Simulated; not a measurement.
**Where La_Zr puts its levels in the gap of ZrO2 (P2_1/c)**

Charge states of La_Zr in ZrO2 (P2_1/c), set against the band edges. Model: a cell of 96 host atoms with 1 Zr taken out and 1 La put in.

Main program and level: unnamed code; place-levels on r2SCAN runs: charge-transition levels and formation energies with image-charge correction and potential alignment at the atomic sites; PAW set soft_1.

## (1) The starting structure

The cell holds 96 atoms: 31 Zr, 64 O and 1 La. Its edges and angles: a = 10.304 Å, b = 10.454 Å, c = 10.658 Å, α = 90.0°, β = 99.4°, γ = 90.0°. It derives from ZrO2 (space group P2_1/c). Nearest the centre at fractional (0.638, 0.521, 0.605): La88 at 0.00 Å, O90 at 2.05 Å, O24 at 2.07 Å, O68 at 2.15 Å, O77 at 2.16 Å, O91 at 2.17 Å, O93 at 2.26 Å, O58 at 2.27 Å.

Known beforehand: the electronic dielectric constant, principal values (4.99, 5.46, 5.48), and the static one, principal values (17.55, 22.75, 24.92), computed on the host (DFPT, PBEsol, on the r2SCAN cell), and a cell off the functional's own equilibrium shifts the ionic part.

The cell's shortest repeat is 10.3 Å.

## (2) Charge states

Levels follow from differences of total energies between charge states, each relaxed by itself.

Each atom starts 0.05 Å or so off its site in a random direction. Forces are taken at one point at (¼, ¼, ¼). The cell holds 1 electron more than the neutral one, with a uniform background that keeps it neutral on the whole.

The sampling was tested on the host first: at the k-points planned (1x1x1 shifted 0.25 0.25 0.25) its energy lies 0.000 eV an atom from the dense-mesh value, under the bound of 0.02 eV set for this test; that bounds the host's error, not the defect's.

One of the inputs; charge, spin and start change from state to state.

The input, qm1.relax/input.yaml:

```yaml
crystal:
  lattice:
    - [5.15224356, 0.0, 0.00176417]
    - [0.0, 5.22701853, 0.0]
    - [-0.87177064, 0.0, 5.25741753]
  atoms:
    - { symbol: Zr, position: [0.7238563, 0.95788826, 0.79024022] }
    - { symbol: Zr, position: [0.7238563, 0.54211174, 0.29024022] }
    - { symbol: Zr, position: [0.2761437, 0.45788826, 0.70975978] }
    - { symbol: Zr, position: [0.2761437, 0.04211174, 0.20975978] }
    - { symbol: O, position: [0.06920479, 0.16631108, 0.84402479] }
    - { symbol: O, position: [0.06920479, 0.33368892, 0.34402479] }
    - { symbol: O, position: [0.55039684, 0.25737204, 0.0220931] }
    - { symbol: O, position: [0.44960316, 0.75737204, 0.4779069] }
    - { symbol: O, position: [0.55039684, 0.24262796, 0.5220931] }
    - { symbol: O, position: [0.44960316, 0.74262796, 0.9779069] }
    - { symbol: O, position: [0.93079521, 0.66631108, 0.65597521] }
    - { symbol: O, position: [0.93079521, 0.83368892, 0.15597521] }
  supercell: [2, 2, 2]
  defects: [{ substitution: { at: 87, symbol: La } }]
total_charge: -1
basis:
  ecutwfc: 500
  xc_grid: 2
hamiltonian:
  xc: r2scan
  pseudopotentials: { kind: paw, paw: { folder: soft_1 } }
kpoints:
  mp_grid: { grid: [1, 1, 1], shift: [0.25, 0.25, 0.25] }
scf:
  occupations: { method: fixed }
  max_iter: 80
output:
  forces: true
  charged_corrections:
    epsilon: [[5.41, 0.0, 0.17], [0.0, 5.46, 0.0], [0.17, 0.0, 5.06]]
    static_epsilon: [[24.57, 0.0, 1.56], [0.0, 22.75, 0.0], [1.56, 0.0, 17.9]]
relax:
  f_tol: 0.02
  max_steps: 80
  random_displacement: { amplitude: 0.05, seed: 672 }
checkpoint:
  write: "../qm1.relax.run"
  compress: false
  write_wavefunctions: true
  write_every: 100000
```

Run with:

```
$ dft run input.yaml --threads 8 --pin off --max-ram 15073MiB --backend cpu --events-out ev --progress --plain --runs-dir out
```

The relaxed structure is kept and the sampling changed to a 2×2×2 shifted mesh.

The run of this state that the levels use, under r2SCAN:

The input, qm1.point/input.yaml:

```yaml
crystal:
  checkpoint: "../qm1.relax.run"
  host: checkpoint
total_charge: -1
basis:
  ecutwfc: 500
  xc_grid: 2
hamiltonian:
  xc: r2scan
  pseudopotentials: { kind: paw, paw: { folder: soft_1 } }
kpoints:
  mp_grid: { grid: [2, 2, 2], shift: [0.5, 0.5, 0.5] }
scf:
  occupations: { method: fermi_dirac, width: 0.01 }
  max_iter: 80
output:
  forces: true
  eigenvalues: true
  charged_corrections:
    epsilon: [[5.41, 0.0, 0.17], [0.0, 5.46, 0.0], [0.17, 0.0, 5.06]]
    static_epsilon: [[24.57, 0.0, 1.56], [0.0, 22.75, 0.0], [1.56, 0.0, 17.9]]
    defect_position: [0.638072, 0.521056, 0.60488]
  eigenstates: { localisation: true }
  populations: true
  band_densities: [{ bands: [v1, v1] }, { bands: [c1, c1] }]
  write_density: true
  write_potential: true
  volumetric_format: npy
  elf: true
checkpoint:
  read: "../qm1.relax.run"
  write: "../qm1.point.run"
  compress: false
  write_wavefunctions: false
  write_every: 100000
```

Relaxations under r2SCAN at one point at (¼, ¼, ¼); times on 8 threads of Arm Neoverse V1, shared host:

```tsv
charge	moment (μB)	occupations	outcome	steps	largest displacement against the far atoms (Å)	time
−1	0	fixed	converged	8	0.31	4.1 min
0	1	fixed	converged	11	0.49	14 min
+1	0	fixed	not converged	-	-	2.3 min
+1	0	fermi-dirac	converged	10	0.36	6.7 min
+1	2	fixed	converged	12	0.52	14 min
```

Single points under r2SCAN at a 2×2×2 shifted mesh; times on 8 threads of Arm Neoverse V1, shared host:

```tsv
charge	moment (μB)	occupations	outcome	time
−1	0	fermi-dirac	converged	3.1 min
0	1	fermi-dirac	converged	6.7 min
+1	0	fermi-dirac	converged	4.6 min
+1	2	fermi-dirac	converged	7.3 min
```

Distances (Å) from La88 to the nearest atoms after relaxation with r2SCAN:

```tsv
charge	moment (μB)	1.	2.	3.	4.	5.	6.
−1	0	O 2.25	O 2.28	O 2.32	O 2.41	O 2.43	O 2.43
0	1	O 2.26	O 2.32	O 2.32	O 2.39	O 2.43	O 2.43
+1	0	O 2.25	O 2.28	O 2.32	O 2.42	O 2.43	O 2.43
+1	2	O 2.26	O 2.32	O 2.32	O 2.40	O 2.43	O 2.44
```

## (3) place-levels, r2SCAN

A charged cell interacts with its images and the background, and its potential has another zero than the host's. place-levels removes the first by a point-charge model, screened by the static dielectric constant since the ions have relaxed around the charge, and the second by comparing potentials at atoms far from the defect.

The host is a run of the defect-free crystal in the same cutoffs, grids and k-points, so that basis and sampling errors cancel in part in the differences. The host is run in a cell of 12 atoms on a matching mesh. Its band edges are searched through the zone by a band path, so the gap is smaller than, or equal to, that on the mesh. Chemical potentials are energies per atom of Zr (hcp) and La (dhcp), run with the same functional and cutoff.

The input, levels.point.yaml:

```yaml
host:
  run: host.point.run
states: [qm1.point.run, q0_M1.point.run, qp1.point.run, qp1_M2.point.run]
geometry_from:
  qm1.point.run: qm1.relax.run
  q0_M1.point.run: q0_M1.relax.run
  qp1.point.run: qp1.relax_smeared.run
  qp1_M2.point.run: qp1_M2.relax.run
  host.point.run: host.relax.run
chemical_potentials:
  Zr:
    energy: -4195.051571
    dataset: "<sha256 of the dataset>"
  La:
    energy: -6264.872275
    dataset: "<sha256 of the dataset>"
epsilon:
  - [5.41, 0.0, 0.17]
  - [0.0, 5.46, 0.0]
  - [0.17, 0.0, 5.06]
static_epsilon:
  - [24.57, 0.0, 1.56]
  - [0.0, 22.75, 0.0]
  - [1.56, 0.0, 17.9]
vertical:
  - { from: qm1.point.run, to: qm1.point_neutral.run }
  - { from: qp1.point.run, to: qp1.point_neutral.run }
  - { from: qp1_M2.point.run, to: qp1_M2.point_neutral.run }
```

Run with:

```
$ dft place-levels levels.point.yaml -- --threads 8 --pin off --max-ram 15073MiB
```

Numbers of over 12 decimals in the logs are rounded to 6 here.

Log:

```text
[... repeated set-up lines and file paths are left out, and long positions are rounded to six places ...]
(+1/0) 0.042 eV beneath the valence edge (-0.061 eV without the band-filling correction), in the valence band
(0/-1) 0.196 eV above the valence edge, 3.963 eV under the conduction edge
formation energy of charge +1: +3.984 eV with the Fermi level at the valence edge
formation energy of charge 0: +3.942 eV with the Fermi level at the valence edge
formation energy of charge -1: +4.138 eV with the Fermi level at the valence edge
vertical -1 to 0: no energy, since no alignment is typed
  the change from vertical[0].from (qm1.point.run) to vertical[0].to (qm1.point_neutral.run): by its potential at epsilon [[5.41, 0, 0.17], [0, 5.46, 0], [0.17, 0, 5.06]] it stands at 0.528 0.471 0.544, with an rms radius of about 6.6 Å (4.4 3.4 3.6 Å across [...]
vertical +1 to 0: no energy, since no alignment is typed
  the change from vertical[1].from (qp1.point.run) to vertical[1].to (qp1.point_neutral.run): by its potential at epsilon [[5.41, 0, 0.17], [0, 5.46, 0], [0.17, 0, 5.06]] it stands at 0.890 0.790 0.109, with an rms radius of about 6.5 Å (3.6 3.7 4.1 Å across [...]
vertical +1 to 0: no energy, since no alignment is typed
  the change from vertical[2].from (qp1_M2.point.run) to vertical[2].to (qp1_M2.point_neutral.run): by its potential at epsilon [[5.41, 0, 0.17], [0, 5.46, 0], [0.17, 0, 5.06]] it stands at 0.998 0.476 0.828, with an rms radius of about 4.9 Å (0.6 3.5 3.4 Å [...]
  edges by r2scan, gap 4.159 eV; the host is sampled to repeats of 27.12 Å
  the defect's cells are sampled to repeats of 27.12 Å, like sampling
  charge +1: -172900.1088 eV with its correction of +0.103 eV, at epsilon [[24.57, 0, 1.56], [0, 22.75, 0], [1.56, 0, 17.9]], aligned at sites: +0.0125 eV, mean over 48 atomic sites at or beyond 5.15 Å from the defect at [0.6381, 0.5211, 0.6049], with [...]
  charge 0: +0.000 eV for its dipole among its images, +0.034 omitted
  charge -1: -172879.9249 eV with its correction of -0.007 eV, at epsilon [[24.57, 0, 1.56], [0, 22.75, 0], [1.56, 0, 17.9]], aligned at sites: +0.0975 eV, mean over 48 atomic sites at or beyond 5.15 Å from the defect at [0.6381, 0.5211, 0.6049], with [...]
  charge +1: states[2] (qp1.point.run) stands 0.247 eV higher, with a moment of 0.00 μB against 2.00
  states[2] (qp1.point.run): levels filled in part (TS 0.017 eV): its energy is of no whole electron's
  of states[3] (qp1_M2.point.run): it parts from the run at its places by a charge that spreads by about 3.5 Å along one vector (1.8 Å or more is wide), by its potential at epsilon [[5.41, 0, 0.17], [0, 5.46, 0], [0.17, 0, 5.06]], taken for that of held ions [...]
  of states[1] (q0_M1.point.run): its displacements don't fall off away from the defect: farther atoms stand 0.03 Å off the host's places. [...]
  of states[0] (qm1.point.run): it parts from the run at its places by a charge that spreads by about 4.4 Å along one vector (1.8 Å or more is wide), by its potential at epsilon [[5.41, 0, 0.17], [0, 5.46, 0], [0.17, 0, 5.06]], taken for that of held ions [...]
  of states[2] (qp1.point.run): it parts from the run at its places by a charge that spreads by about 4.1 Å along one vector (1.8 Å or more is wide), by its potential at epsilon [[5.41, 0, 0.17], [0, 5.46, 0], [0.17, 0, 5.06]], taken for that of held ions [...]
  of vertical[0].from (qm1.point.run): its displacements don't fall off away from the defect: farther atoms stand 0.023 Å off the host's places. [...]
  vertical[0].to (qm1.point_neutral.run): levels filled in part (TS 0.008 eV): its energy is of no whole electron's
  of vertical[0].to (qm1.point_neutral.run): its displacements don't fall off away from the defect: farther atoms stand 0.023 Å off the host's places. [...]
  vertical[1].from (qp1.point.run): levels filled in part (TS 0.017 eV): its energy is of no whole electron's
  of vertical[1].from (qp1.point.run): its displacements don't fall off away from the defect: farther atoms stand 0.023 Å off the host's places. [...]
  vertical[1].to (qp1.point_neutral.run): levels filled in part (TS 0.006 eV): its energy is of no whole electron's
  of vertical[1].to (qp1.point_neutral.run): its displacements don't fall off away from the defect: farther atoms stand 0.023 Å off the host's places. [...]
  of vertical[2].from (qp1_M2.point.run): its displacements don't fall off away from the defect: farther atoms stand 0.032 Å off the host's places. [...]
  of vertical[2].to (qp1_M2.point_neutral.run): its displacements don't fall off away from the defect: farther atoms stand 0.032 Å off the host's places. [...]
```

The job ended after 0.57 s (8 threads of Arm Neoverse V1, shared host).

Levels between the charges placed, in eV above the valence top:

```tsv
	gap (eV)	(+1/0)	(0/−1)
r2SCAN	4.16	-0.04	0.20
```

Corrections by state:

```tsv
charge	moment (μB)	image terms and alignment (eV)	band filling (eV)	ε used	over the lowest of its charge, as the program ranks them, band filling apart (eV)
+1	2.0	0.103	-0.019	principal values (17.55, 22.75, 24.92)	0.000
0	1.0	0.000	-	-	0.000
−1	0.0	-0.007	-	principal values (17.55, 22.75, 24.92)	0.000
+1	0.0	0.090	-	principal values (17.55, 22.75, 24.92)	0.247
```

The charged structures listed were also run neutral, and place-levels reads from each pair, by the potential or the spins, how wide the charge is by which they differ; that can be the carrier of either run.

```tsv
charge	rms radius (Å)	spread where it is widest against the cell (Å)	wide from (Å)	reading
+1	4.9	3.47	1.81	wide
−1	6.6	4.43	1.76	wide
```

The neutral runs of these pairs need not share the spin of the lowest neutral state, and very wide values only mean spread over the cell.

From the program's caveats on the states, each cut to its opening words:

- charge +1 (2 μB): it parts from the run at its places by a charge that spreads by about 3.5 Å along one vector (1.8 Å or more is wide), by its potential at epsilon [[5.41, 0, [...]
- charge +1 (2 μB): a band-filling correction moves a carrier to the host's band edge, which changes its energy by -0.019 eV
- charge +1 (2 μB): the far atoms show a dipole or second moment of the defect's charge, for which the correction takes or leaves out 0.103 eV: further moments aren't read, and [...]
- charge +1 (2 μB): its displacements don't fall off away from the defect: farther atoms stand 0.032 Å off the host's places
- charge +1 (2 μB), 0 (1 μB): flagged: stability check not made
- charge 0 (1 μB): its displacements don't fall off away from the defect: farther atoms stand 0.03 Å off the host's places
- charge −1: it parts from the run at its places by a charge that spreads by about 4.4 Å along one vector (1.8 Å or more is wide), by its potential at epsilon [[5.41, 0, [...]
- charge −1, +1: its displacements don't fall off away from the defect: farther atoms stand 0.023 Å off the host's places
- charge +1: it parts from the run at its places by a charge that spreads by about 4.1 Å along one vector (1.8 Å or more is wide), by its potential at epsilon [[5.41, 0, [...]

The host's formation energy from the elements is -3.743 eV per atom; it sets how far the chemical potentials can move.

Limit set by the element alone; other compounds of these elements are not counted. Chemical potentials from the elements' reference states: O 0.00 eV, Zr -11.23 eV, La 0.00 eV. Formation energy by charge state (O-rich; gap 4.16 eV):

```tsv
charge	at valence top (eV)	at conduction bottom (eV)	correction included (eV)
+1	-7.24	-3.08	0.08
0	-7.29	-7.29	0.00
−1	-7.09	-11.25	-0.01
```

```
Fermi level (eV)  lowest formation energy (eV)
            0.00                         -7.29
            0.38                         -7.47
            0.76                         -7.85
            1.13                         -8.22
            1.51                         -8.60
            1.89                         -8.98
            2.27                         -9.36
            2.65                         -9.74
            3.03                        -10.11
            3.40                        -10.49
            3.78                        -10.87
            4.16                        -11.25
```

Limit set by the element alone; other compounds of these elements are not counted. Chemical potentials from the elements' reference states: Zr 0.00 eV, O -5.61 eV, La 0.00 eV. Formation energies (Zr-rich), with the Fermi level at the valence top and at the conduction bottom (gap 4.16 eV):

```tsv
charge	at valence top (eV)	at conduction bottom (eV)	correction included (eV)
+1	3.98	8.14	0.08
0	3.94	3.94	0.00
−1	4.14	-0.02	-0.01
```

(Fermi level (eV), lowest formation energy (eV)): (0.00, 3.94), (0.38, 3.76), (0.76, 3.38), (1.13, 3.00), (1.51, 2.63), (1.89, 2.25), (2.27, 1.87), (2.65, 1.49), (3.03, 1.11), (3.40, 0.73), (3.78, 0.36), (4.16, -0.02)

## (4) Outcome

```json
{"gap of the host": "4.16 eV (r2SCAN)", "level (plus 1/0)": "0.04 eV below the valence top (-0.06 eV above the valence top without the band-filling term)", "level (0/minus 1)": "0.20 eV above the valence top", "lowest of the charges placed, just above the valence top (0.02 eV)": "0", "lowest of the charges placed, just below the conduction bottom (0.02 eV)": "−1", "lowest formation energy at mid-gap of the charges run, O-rich": "-9.17 eV", "lowest formation energy at mid-gap of the charges run, Zr-rich": "2.06 eV"}
```

Of the charges placed (−1, 0 and +1), the lowest changes at 0.20 eV (0/−1) above the valence top, in a gap of 4.16 eV. Charges below −1 were not placed, so these runs say nothing of levels that involve them. States placed: +1 at 2 μB and 0 μB; 0 at 1 μB; −1 at 0 μB. Other spin states or structures, where not listed, weren't placed. The program finds carriers beyond a band edge of the host and adds a band-filling term at charge +1 (-0.02 eV); steps to such a charge show no bound level, and a defect level inside a band would be read the same way. La is taken at its element; compounds, which aren't counted here, bound the chemical potentials and would shift these formation energies. The lowest formation energy (O-rich) is negative across the gap, so the defect would form by itself: these chemical potentials lie beyond what competing compounds allow, or the host is unstable against it. Keep in mind: r2SCAN makes the gap too small and tends to spread out bound carriers; where a gas molecule sets a chemical potential or the host's formation energy, its binding is uncorrected; spin–orbit coupling, which can matter with heavy atoms, is left out.

[Logs are printed without paths, hosts, clocks, repeated set-up lines and the standing remarks that a program may print on its own settings, such as how far it seeks lower states.]

[Hosts, paths, dates, database ids (printed as entryN), source tags and the programs' standing remarks are cut or masked in the printed files.]

[Where a table of states has a column of steps, it counts the stored structures, which are thinned; the runs took as many ionic steps or more.]

[A defect's name tells the site on which it was built; relaxed atoms can leave that site.]

[For some hosts the program warned that the k-mesh of the response run may be too coarse for force constants and the static dielectric constant; such warnings are not shown here.]
